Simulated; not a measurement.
# Tuning the hybrid under G0W0: Al2O3 (Corundum), part 2 of 2

Aim: G0W0 for Al2O3 (Corundum) as the exact-exchange fraction of the start is raised.

G0W0 on a series of starts, plane waves, PAW. Known limits of the many-body steps: not at the basis limit.

So far. Step 5 (Start PBE with 50 % screened exact exchange): Against the run with 4×4×4 mesh, 354 empty bands, screening to 150 eV, PAW set soft_1 files on PBE with 35 % screened exact exchange, the gap moves by +0.41 eV, while the start moved by +1.17 eV.

### 6. Start PBE with 75 % screened exact exchange

This step: G0W0 on PBE, screened, (fraction 0.75, omega 0.2078 1/A), plane waves, PAW; PAW set soft_1.

Input file input.yaml:

```yaml
crystal:
  lattice:
    - [2.38025, 1.3742379782, 4.3318666667]
    - [-2.38025, 1.3742379782, 4.3318666667]
    - [0.0, -2.7484759565, 4.3318666667]
  atoms:
    - { symbol: Al, position: [0.35216, 0.35216, 0.35216] }
    - { symbol: Al, position: [0.14784, 0.14784, 0.14784] }
    - { symbol: Al, position: [0.64784, 0.64784, 0.64784] }
    - { symbol: Al, position: [0.85216, 0.85216, 0.85216] }
    - { symbol: O, position: [0.55668, 0.94332, 0.25] }
    - { symbol: O, position: [0.25, 0.55668, 0.94332] }
    - { symbol: O, position: [0.94332, 0.25, 0.55668] }
    - { symbol: O, position: [0.44332, 0.05668, 0.75] }
    - { symbol: O, position: [0.75, 0.44332, 0.05668] }
    - { symbol: O, position: [0.05668, 0.75, 0.44332] }
kpoints:
  mp_grid: { grid: [4, 4, 4] }
hamiltonian:
  xc:
    exchange: pbe
    correlation: pbe
    exx: { coeff: 0.75, omega: 0.2078 }
  pseudopotentials: { kind: paw, paw: { folder: soft_1 } }
scf:
  occupations: { method: fixed }
gw:
  n_empty_bands: 354
  ecut_chi: 150.0
  qp_bands: [v3, c3]
  qp_kpoints: band_edges
  screening: { model: contour_deformation }
```

Launch:

```bash
> dft run input.yaml --threads 4 --pin off --max-ram 138240MiB --backend cuda --events-out ev --progress --plain --runs-dir out --devices 1 --max-vram 26GiB
```

Numbers of over 12 decimals in the logs are rounded to 6 here.

What it wrote:

```text
GPUs: using 1 of 1 available (devices: 1).
[...]
GPU FFT provider: cuFFT
GPU libraries: cuBLAS 13.8.2, cuFFT 12.4.0, cuSOLVER 12.3.4
Crystal: 10 atoms, lattice volume = 85.018 Å³
Basis set: ecut = 420 eV, 1653 PW (Γ)
Bands: 34, of which v1, the nominal top of the filled ones, is band 24 counted from 1 (23 counted from 0)
Symmetry: 12 space group operations
[...]
k-points: 13 of 64
[...]
1    22      3.0949   -26.6134     3.1606   -24.8782  0.8683     4.5143     4.5204  root
     1    23      3.4924   -26.8528     3.1081   -25.1506  0.8695     4.8925     4.8982  root
[...]
12    24      3.2158   -26.7716     3.1228   -25.0550  0.8692     4.6161     4.6219  root
    12    25     18.4247    -9.0176    -3.5659   -12.8820  0.8976    18.7234    18.7232  root
    12    26     18.4247    -9.0176    -3.5659   -12.8820  0.8976    18.7234    18.7232  root
    12    27     20.9143    -6.6080    -3.7193   -10.5296  0.9044    21.1168    21.1167  root
[key lines of the parts left out:]
Free energy (F): -5574.938503 eV
Fermi energy:    3.743058 eV
```

The job ended after 47 s (1 × NVIDIA H100 80GB HBM3 (shared by 3 runs) with 4 threads of AMD EPYC 7R13 (Zen 3), shared host; peak memory 1.8 GiB; 64 s of CPU time).

This step gave:

```
bands summed                                 : 378
RPA ε∞ on this mesh (eigenvalues)            : 2.238, 2.247, 2.247
plane waves in the screening matrix          : 339
G0W0 gap on the mesh                         : 11.01 eV
k of the valence top                         : 0, 0, 0
k of the conduction bottom                   : 0, 0, 0
starting gap on the mesh                     : 12.03 eV
least direct G0W0 gap on the computed points : 11.01 eV
```

Against the run with 4×4×4 mesh, 354 empty bands, screening to 150 eV, PAW set soft_1 files on PBE with 50 % screened exact exchange, the gap moves by +0.62 eV, while the start moved by +2.00 eV.

### 7. Start PBE with 90 % screened exact exchange

This step: G0W0 on PBE, screened, (fraction 0.9, omega 0.2078 1/A), plane waves, PAW; PAW set soft_1.

input.yaml, as its differences from that of step 6:

```diff
@@ -22,3 +22,3 @@
     correlation: pbe
-    exx: { coeff: 0.75, omega: 0.2078 }
+    exx: { coeff: 0.9, omega: 0.2078 }
   pseudopotentials: { kind: paw, paw: { folder: soft_1 } }
```

What it wrote:

```text
GPUs: using 1 of 1 available (devices: 1).
[...]
GPU FFT provider: cuFFT
GPU libraries: cuBLAS 13.8.2, cuFFT 12.4.0, cuSOLVER 12.3.4
Crystal: 10 atoms, lattice volume = 85.018 Å³
Basis set: ecut = 420 eV, 1653 PW (Γ)
Bands: 34, of which v1, the nominal top of the filled ones, is band 24 counted from 1 (23 counted from 0)
Symmetry: 12 space group operations
[...]
k-points: 13 of 64
[...]
1    22      2.2228   -26.6228     2.9804   -25.7573  0.8774     4.3263     4.3378  root
     1    23      2.6393   -26.8570     2.9324   -26.0028  0.8785     4.7067     4.7175  root
[...]
12    24      2.3543   -26.7744     2.9445   -25.9151  0.8783     4.4286     4.4395  root
    12    25     18.8302    -8.7483    -3.4487   -12.2452  0.9051    18.8783    18.8783  root
    12    26     18.8302    -8.7483    -3.4487   -12.2452  0.9051    18.8783    18.8783  root
    12    27     21.3318    -6.5354    -3.5837   -10.0686  0.9111    21.2813    21.2813  root
[key lines of the parts left out:]
Free energy (F): -5576.336297 eV
Fermi energy:    2.907294 eV
```

The job ended after 64 s (1 × NVIDIA H100 80GB HBM3 (shared by 3 runs) with 4 threads; peak memory 1.8 GiB).

Numbers from this step:

| Quantity | Value |
| --- | --- |
| bands summed | 378 |
| RPA ε∞ on this mesh (eigenvalues) | 2.142, 2.150, 2.150 |
| plane waves in the screening matrix | 339 |
| G0W0 gap on the mesh | 11.35 eV |
| k of the valence top | 0, 0, 0 |
| k of the conduction bottom | 0, 0, 0 |
| starting gap on the mesh | 13.25 eV |
| least direct G0W0 gap on the computed points | 11.35 eV |

Against the run with 4×4×4 mesh, 354 empty bands, screening to 150 eV, PAW set soft_1 files on PBE with 75 % screened exact exchange, the gap moves by +0.34 eV, while the start moved by +1.22 eV.

### 8. The series

All with 4×4×4 mesh, 354 empty bands, screening to 150 eV, PAW set soft_1 files. The hybrids mix exact exchange into PBE, at short range alone; the row at zero is PBE. Times are wall times on 1 × NVIDIA H100 80GB HBM3 (shared by 3 runs) with 4 threads of AMD EPYC 7R13 (Zen 3), shared host, good to a factor of about two.

```
exact-exchange fraction  starting gap (eV)  G0W0 gap (eV)  shift (eV)  mean RPA ε∞  time
                      0               6.22           8.90       +2.68         3.08  16 s
                    0.2               7.70           9.55       +1.84         2.77  42 s
                   0.35               8.85           9.99       +1.14         2.59  52 s
                    0.5              10.03          10.40       +0.37         2.44  52 s
                   0.75              12.03          11.01       −1.01         2.24  47 s
                    0.9              13.25          11.35       −1.90         2.15  64 s
```

How the two edges are built up, in eV (the quasiparticle level is the starting level plus Σx plus Σc less Vxc):

```csv
run,edge,start,Σx,Σc,Vxc,Z,QP
PBE,valence top,7.71,-26.91,4.17,-21.39,0.81,6.35
PBE,conduction bottom,13.93,-11.39,-3.93,-16.64,0.85,15.25
PBE with 90 % screened exact exchange,valence top,2.91,-26.99,2.89,-26.16,0.88,4.96
PBE with 90 % screened exact exchange,conduction bottom,16.16,-9.96,-3.31,-13.43,0.91,16.31
```

For a hybrid start, Vxc holds its share of exact exchange.

### 9. What came out

| Property | Result |
| --- | --- |
| PBE | start 6.22 eV, G0W0 8.90 eV |
| PBE with 20 % screened exact exchange | start 7.70 eV, G0W0 9.55 eV |
| PBE with 35 % screened exact exchange | start 8.85 eV, G0W0 9.99 eV |
| PBE with 50 % screened exact exchange | start 10.03 eV, G0W0 10.40 eV |
| PBE with 75 % screened exact exchange | start 12.03 eV, G0W0 11.01 eV |
| PBE with 90 % screened exact exchange | start 13.25 eV, G0W0 11.35 eV |
| known limits | not at the basis limit |

What this shows: From 0 to 0.9 the starting gap changes by +7.03 eV and the G0W0 gap by +2.45 eV, while the mean ε∞ goes from 3.08 to 2.15. The correction changes sign near 0.57, where start and G0W0 agree at about 10.56 eV. Against experiment, by G0W0@PBE: the gap of 8.90 eV lies +0.20 eV from the measured 8.7 eV (optical, quoted 2018). An exciton line or allowed optical edge lies below the quasiparticle gap by the binding energy; a forbidden edge can push the onset above it. The fundamental gap at the top of the series is 11.35 eV. These are gaps on a coarse mesh. The calculation has static nuclei and no excitons; a measured gap holds zero-point and thermal motion, which mostly lowers it. Bands and cutoff are finite, so the gap is not at the basis limit. The miss can reach some tenths of an eV and take either sign; the mesh is an error of its own.

[Paths, hosts, dates, memory and timing lines, banners, echoed tables and standing remarks are left out of the program output.]

[Logs are printed without paths, hosts, clocks, repeated set-up lines and the standing remarks that a program may print on its own settings, such as how far it seeks lower states.]

[Runs of the session that timed out or met a known fault of the program may be left out.]

[Cells called generated may have been cut or substituted from an entry of the Crystallography Open Database or the Materials Project.]

[Hosts, paths, dates, database ids (printed as entryN), source tags and the programs' standing remarks are cut or masked in the printed files.]
